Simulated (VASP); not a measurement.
# Basis-set limit of the G₀W₀ band gap of MgO, extrapolated from two runs

## Problem

Rock-salt MgO serves as a crystalline tunnel barrier, and both its gap and the position of its valence edge enter the barrier height. A G₀W₀ calculation gives both, but they drift slowly as empty bands are added, while the cost climbs steeply. It is therefore useful to know what two affordable runs say about a larger one.

The runs below start from LDA states and differ only in the number of bands N and the screening cutoff E^χ. Starting structures of one or more of the runs came from the Crystallography Open Database. The gap of MgO is direct at Γ, which lies on the mesh.

| quantity | symbol | value | unit | origin |
| --- | --- | --- | --- | --- |
| k-point mesh of the calculation | k | 5×5×5 | – | setting of the run |
| band edges on the mesh: valence top, conduction bottom (fractional k); the true edges may lie off the mesh | k_v, k_c | (0, 0, 0), (0, 0, 0) | – | computed [1] |
| Kohn-Sham gap on the mesh | E_g^KS | 4.665 | eV | computed [1] |
| bands, run 1 | N_1 | 44 | – | setting of the run |
| screening cutoff, run 1 | E^χ_1 | 100 | eV | setting of the run |
| quasiparticle gap on the mesh, run 1 | E(g,1) | 7.130 | eV | computed [1] |
| shift of the valence top, run 1 | Δ(v,1) | −0.959 | eV | computed [1] |
| bands, run 2 | N_2 | 88 | – | setting of the run |
| screening cutoff, run 2 | E^χ_2 | 160 | eV | setting of the run |
| quasiparticle gap on the mesh, run 2 | E(g,2) | 7.331 | eV | computed [1] |
| shift of the valence top, run 2 | Δ(v,2) | −1.186 | eV | computed [1] |
| bands, run 3 | N_3 | 160 | – | setting of the run |
| screening cutoff, run 3 | E^χ_3 | 240 | eV | setting of the run |

[1] Computed: VASP 6.6.1, plane waves and PAW, G0W0 on LDA.

1. Derive how the error of a single level depends on N, with its sign.
2. From runs 1 and 2, find the complete-basis limits of the gap and of the valence shift.
3. Predict both quantities for run 3.
4. Find how much of the valence edge's drift remains in the gap, and explain why.
5. Judge the limits in the light of the computed run 3.

## The tail of the Coulomb hole

The slowly converging part of the self-energy is the Coulomb hole. In its static form, and in atomic units, it shifts level n by

Σ_n = ½ ∫ |ψ_n(r)|² W_p(r,r) d³r, with W_p = W − v.

At large wavenumber G the electrons respond as if free, so the response of a density ρ is χ = −4ρ/G². To lowest order in the bare interaction v = 4π/G², the screened part is then

W_p(G) = vχv = −64π²ρ/G⁶.

If the density varies little over a length 1/G, ρ may be replaced by the density the level samples, ρ̄_n = ∫ |ψ_n|² ρ d³r. The terms missing beyond a cutoff G_c add up to

½ ∫ W_p d³G/(2π)³ = −16ρ̄_n ∫ dG/G⁴ = −16ρ̄_n/(3G_c³).

The static form counts too much. The excitation and the intermediate electron each carry an energy G²/2, which halves the tail to −8ρ̄_n/(3G_c³) and leaves the power unchanged.

High empty states are also nearly free, so a cell of volume V holds

N = VG_c³/(6π²) ∝ VE_c^{3/2}

of them below the cutoff. The error thus falls as E_c^{−3/2}, or as 1/N, provided that bands and screening cutoff rise together. Because the missing terms are negative, a finite basis leaves each level too high:

E_n(N) = E_n,∞ + b_n/N, with b_n = 4ρ̄_nV/(9π²) hartree.

The quasiparticle renormalisation factor rescales b_n somewhat. Here the coefficients are taken from the runs, so only the power law is used. For the gap, b = b_c − b_v, where c and v denote the conduction and valence edges.

## Two runs fix the line

The variable 1/N changes between the runs by

δx = 1/N₁ − 1/N₂ = 1/44 − 1/88 = 0.01136.

For the gap,

b = (E_g,1 − E_g,2)/δx = (7.130 eV − 7.331 eV)/0.01136 = −17.7 eV

E_g,∞ = E_g,2 − b/N₂ = 7.331 eV + 17.7 eV/88 = 7.532 eV.

As a check on the arithmetic alone, doubling N halves the error in this law, so the limit must lie as far above run 2 as run 2 lies above run 1. Both distances are 0.201 eV.

For the valence shift,

b_v = (Δ_v,1 − Δ_v,2)/δx = (−0.959 eV + 1.186 eV)/0.01136 = 20.0 eV

Δ_v,∞ = Δ_v,2 − b_v/N₂ = −1.186 eV − 20.0 eV/88 = −1.41 eV.

The coefficient is positive, as the derivation requires.

## The third run

With N₃ = 160,

E_g,3 = E_g,∞ + b/N₃ = 7.532 eV − 17.7 eV/160 = 7.421 eV

Δ_v,3 = Δ_v,∞ + b_v/N₃ = −1.41 eV + 20.0 eV/160 = −1.28 eV.

With the rounded inputs the last sum falls halfway between two final digits, and the value smaller in size is kept. Without intermediate rounding the shift would come out deeper by one unit in the last digit, which is small beside the miss found below. The gap should change from run 2 by

δ = E_g,3 − E_g,2 = 7.421 eV − 7.331 eV = 0.090 eV.

## What cancels in the gap

The share of the valence drift left in the gap is

|b/b_v| = 17.7/20.0 = 0.89.

The valence top consists of oxygen 2p states, which sit where the electron density is high. The conduction bottom is spread out and samples less of it. Its coefficient is therefore smaller, and the subtraction removes little of the drift.

| step | symbol | value | unit |
| --- | --- | --- | --- |
| change of the variable between the runs | δx | 0.01136 | – |
| coefficient for the gap | b | −17.7 | eV |
| limit of the gap | E(g,∞) | 7.532 | eV |
| coefficient for the valence edge | b_v | 20.0 | eV |
| limit of the valence shift | Δ(v,∞) | −1.41 | eV |
| predicted gap of run 3 | E(g,3) | 7.421 | eV |
| predicted valence shift of run 3 | Δ(v,3) | −1.28 | eV |
| predicted change from run 2 | δ | 0.090 | eV |
| share of the valence edge's drift that is left in the gap | ∣b/b_v∣ | 0.89 | – |

## How far the line holds

The reference is the computed run 3, at the same level of theory. It tests the extrapolation, not the accuracy of G₀W₀ on LDA against experiment.

| quantity | model | reference value | unit | model less reference |
| --- | --- | --- | --- | --- |
| gap, against run 3 | 7.421 | 7.460 (a) | eV | −0.039 |
| change from run 2 | 0.090 | 0.13 (a) | eV | −0.0400 |
| valence shift of run 3 | −1.28 | −1.38 (a) | eV | +0.10 |

(a) Full calculation, as in [1].

The predicted gap is 0.039 eV too low, and the law gives only about 70% of the computed change from run 2. The valence edge fares worse: from run 2 to run 3 its shift went from −1.186 eV to −1.38 eV, a drop of roughly 0.2 eV and about twice the predicted amount. The gap looks better because the errors of the two edges partly cancel. The printed values imply that the conduction edge also sank further than predicted, by roughly 0.05 to 0.06 eV. Between runs 2 and 3 only about two thirds of the valence drift stays in the gap, so the share of 0.89 is not a settled property of MgO.

These misses exceed the rounding. Nor do they come from bands and cutoff growing out of step: the cutoff ratios raised to the power 3/2 are about 2.0 and 1.8, matching the growth in bands. What the three runs show is that they do not lie on one line in 1/N.

The likely reason, argued rather than shown, is that run 1 lies short of the asymptotic range. A free electron of 100 eV has a wavelength of roughly 1.2 Å, too long to resolve the compact oxygen 2p charge. The level then appears to sample a smoothed, lower density, and the fitted coefficients come out too small. This agrees with the sign of the miss at both edges.

The law's answer for the complete basis is thus a gap of 7.532 eV, but this is probably too low. If the steeper slope between runs 2 and 3 persisted, the limit would lie about 0.1 eV higher, and the valence edge would end about 0.2 eV deeper than −1.41 eV. Runs 2 and 3 are the better pair to extrapolate, with a still larger run to check whether the slope has settled.

Any such limit belongs to these PAW potentials and this k-point mesh. Raising only the bands or only the cutoff would give a false plateau, set by the quantity held fixed.

## A neighbouring quantity

The separation between the oxygen 2s and 2p bands follows the same law. Both sets of states sit on oxygen, so both levels should drift downwards, and only the difference between their sampled densities would remain in the separation. Computing those two densities and following the separation through the same runs would test whether the sampled density really governs the coefficient.

Wall times in the study that this comes from, which may hold more runs than are used here (VASP, MgO, 2 atoms), all on 4 MPI ranks of Intel Xeon Platinum 8375C at 2.90GHz (Ice Lake), shared host:

| run | level | k-mesh | cutoff | bands | screening cutoff | runs | wall time |
| --- | --- | --- | --- | --- | --- | --- | --- |
| SCF and bands | LDA | 8×8×8 to 12×12×12 | 460 eV to 640 eV | – | – | 4 | 4.4 to 9.8 s each |
| SCF and bands | PBE | 8×8×8 | 460 eV | – | – | 1 | 7.6 s |
| SCF and bands | r2SCAN | 8×8×8 | 460 eV | – | – | 1 | 23 s |
| cell relaxation | LDA | 8×8×8 | 520 eV | – | – | 2 | 4.2 to 4.8 s each |
| SCF | LDA | 5×5×5 to 8×8×8 | 440 eV to 460 eV | – | – | 4 | 2.4 to 3.8 s each |
| SCF and bands | HSE06 | 6×6×6 | 460 eV | – | – | 1 | 4 min |
| SCF and bands | PBE0 | 6×6×6 | 460 eV | – | – | 1 | 3.2 min |
| SCF and bands | – | 6×6×6 | 460 eV | – | – | 1 | 3.5 min |
| empty bands | LDA | 5×5×5 | 440 eV | – | – | 3 | 2.6 to 4.2 s each |
| G0W0 | LDA | 5×5×5 | 440 eV | 44 to 160 | 100 eV to 240 eV | 3 | 8 to 33 s each |

Each time is that of one step. Some steps read the files of earlier runs, which need not all be listed here.
